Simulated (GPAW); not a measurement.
# GaP (R-3m): changed settings of a GW run in GPAW

Aim: change inputs of a GW run on GaP (R-3m) and see what moves.

Program: GPAW 26.7.0. Level of theory: LDA and many-body steps on it, plane waves. Results are calculated unless marked as measured.

This is a report of a sequence of runs, with most program output left out.

### Step 1. The structure

Symmetry: R-3m, No. 166, trigonal system. The conventional cell has a = 3.886 Å, b = 3.886 Å, c = 19.292 Å, α = 90.00°, β = 90.00°, γ = 120.00°. Nearest to Ga lie 3 P at 2.40 Å and 1 Ga at 2.49 Å. Nearest to P lie 1 P at 2.21 Å and 3 Ga at 2.40 Å. Farther neighbours are not listed.

Coordinates:

```cif
data_structure
_symmetry_space_group_name_H-M 'R-3m:H'
_symmetry_Int_Tables_number 166
_cell_length_a 3.8860
_cell_length_b 3.8860
_cell_length_c 19.2924
_cell_angle_alpha 90.000
_cell_angle_beta 90.000
_cell_angle_gamma 120.000
_cell_volume 252.31
loop_
_atom_site_label
_atom_site_type_symbol
_atom_site_symmetry_multiplicity
_atom_site_Wyckoff_symbol
_atom_site_fract_x
_atom_site_fract_y
_atom_site_fract_z
_atom_site_occupancy
Ga1 Ga 6 c 0.66667 0.33333 0.76871 1
P1 P 6 c 0.33333 0.66667 0.72406 1
```

The cell and positions are those that the Materials Project relaxed with its own functionals (PBE, PBE+U or r2SCAN), kept fixed. This is not the form that GaP usually takes at ambient conditions.

### Step 2. Base

This step: GPAW 26.7.0; G0W0 on LDA, plane waves, PAW.

G0W0 replaces the xc potential by the self-energy, built once from these orbitals. Only a window of levels is corrected, while the sums run over the empty bands that the input names.

Contents of run.py:

```python
import json
import numpy as np
from gpaw.mpi import world
from gpaw.response.g0w0 import G0W0

gw = G0W0('full.gpw',
    filename='gw',
    kpts=[0, 10],
    bands=(6, 10),
    ecut=39,
    nbands=46,
    integrate_gamma='WS',
    ppa=True)
gw.calculate()
res = {mode: {k: v for k, v in r.items() if k != 'sigma_eskwn'}
       for mode, r in gw.all_results.items()}

if world.rank == 0:
    with open('result.json', 'w') as f:
        json.dump(res, f, default=lambda x: x.tolist())
```

Launch:

```
> mpirun -n 4 gpaw python run.py
```

Run time: 48 s. Hardware: 4 MPI ranks of Arm Neoverse V1, shared host; peak memory 1.5 GiB; 3.2 min of CPU time.

This step gave:

```
G0W0 gap on the points computed              : 1.038 eV
least direct G0W0 gap on the computed points : 1.548 eV
Z at the valence top                         : 0.7837
Z at the conduction bottom                   : 0.7950
starting gap on the mesh                     : 0.7240 eV
k of the valence top                         : 0, 0, 0
k of the conduction bottom                   : 0.5, 0.5, 0
```

The gap on the mesh goes from 0.72 eV to 1.04 eV, a correction of +0.31 eV.

### Step 3. Treatment of q = 0

run.py: that of step 2 with these lines changed.

```diff
@@ -9,5 +9,5 @@
     bands=(6, 10),
-    ecut=39,
-    nbands=46,
-    integrate_gamma='WS',
+    ecut=52,
+    nbands=71,
+    integrate_gamma='reciprocal',
     ppa=True)
```

Launch:

```
> mpirun -n 4 gpaw python run.py
```

Run time: 73 s. Hardware: 4 MPI ranks; peak memory 1.5 GiB; 4.9 min of CPU time.

This step gave:

- G0W0 gap on the points computed: 1.289 eV
- least direct G0W0 gap on the computed points: 1.740 eV
- Z at the valence top: 0.7829
- Z at the conduction bottom: 0.7950
- starting gap on the mesh: 0.7240 eV
- k of the valence top: 0, 0, 0
- k of the conduction bottom: 0.5, 0.5, 0

Against G0W0 in GPAW (4×4×4 mesh, 46 bands, screening to 39 eV, Godby-Needs plasmon pole), the gap moves by +0.252 eV.

### Step 4. Correction for sheets without truncation

run.py: that of step 3 with these lines changed.

```diff
@@ -11,4 +11,5 @@
     nbands=71,
-    integrate_gamma='reciprocal',
-    ppa=True)
+    integrate_gamma='sphere',
+    ppa=True,
+    q0_correction=True)
 gw.calculate()
```

Launch:

```
> mpirun -n 4 gpaw python run.py
```

Elapsed: 12 s, on 4 MPI ranks; peak memory 0.62 GiB.

The run stopped with an error after 12 s.

The fault put into this input: correction for sheets without truncation.

### Step 5. Side by side

Times are wall times on 4 MPI ranks of Arm Neoverse V1, shared host. The host was busy with other work, so they are no guide to cost.

```tsv
run	mesh	bands	screening cutoff (eV)	DFT gap (eV)	gap on the mesh (eV)	direct (eV)	time
base	4×4×4	46	39	0.724	1.038	1.548	48 s
treatment of q = 0	4×4×4	71	52	0.724	1.289	1.740	73 s
```

### Step 6. Results

| Item | Value |
| --- | --- |
| base | 1.038 eV |
| treatment of q = 0 | 1.289 eV |
| known limits | not at the basis limit; no spin-orbit coupling |

In words: Treatment of q = 0: +0.252 eV against base (keys changed: ecut_chi, nbands and integrate_gamma; the shift is their joint effect). Bands and cutoff are finite, so the gap is not at the basis limit. The miss can reach some tenths of an eV and take either sign; the mesh is an error of its own. These stock PAW sets were not made for GW; the filled d or f shell of Ga lies in the frozen core, which bears on start and correction. In the G0W0 runs levels were corrected at 2 k points alone, so a gap called «on the mesh» is the least over those, and an edge elsewhere would be missed. The many-body steps are scalar-relativistic: spin-orbit coupling is not in them.

[Paths, hosts, dates, memory and timing lines, banners, echoed tables and standing remarks are left out of the program output.]

[Logs are printed without paths, hosts, clocks, repeated set-up lines and the standing remarks that a program may print on its own settings, such as how far it seeks lower states.]

[Runs of the session that timed out or met a known fault of the program may be left out.]

[Hosts, paths, dates, database ids (printed as entryN), source tags and the programs' standing remarks are cut or masked in the printed files.]
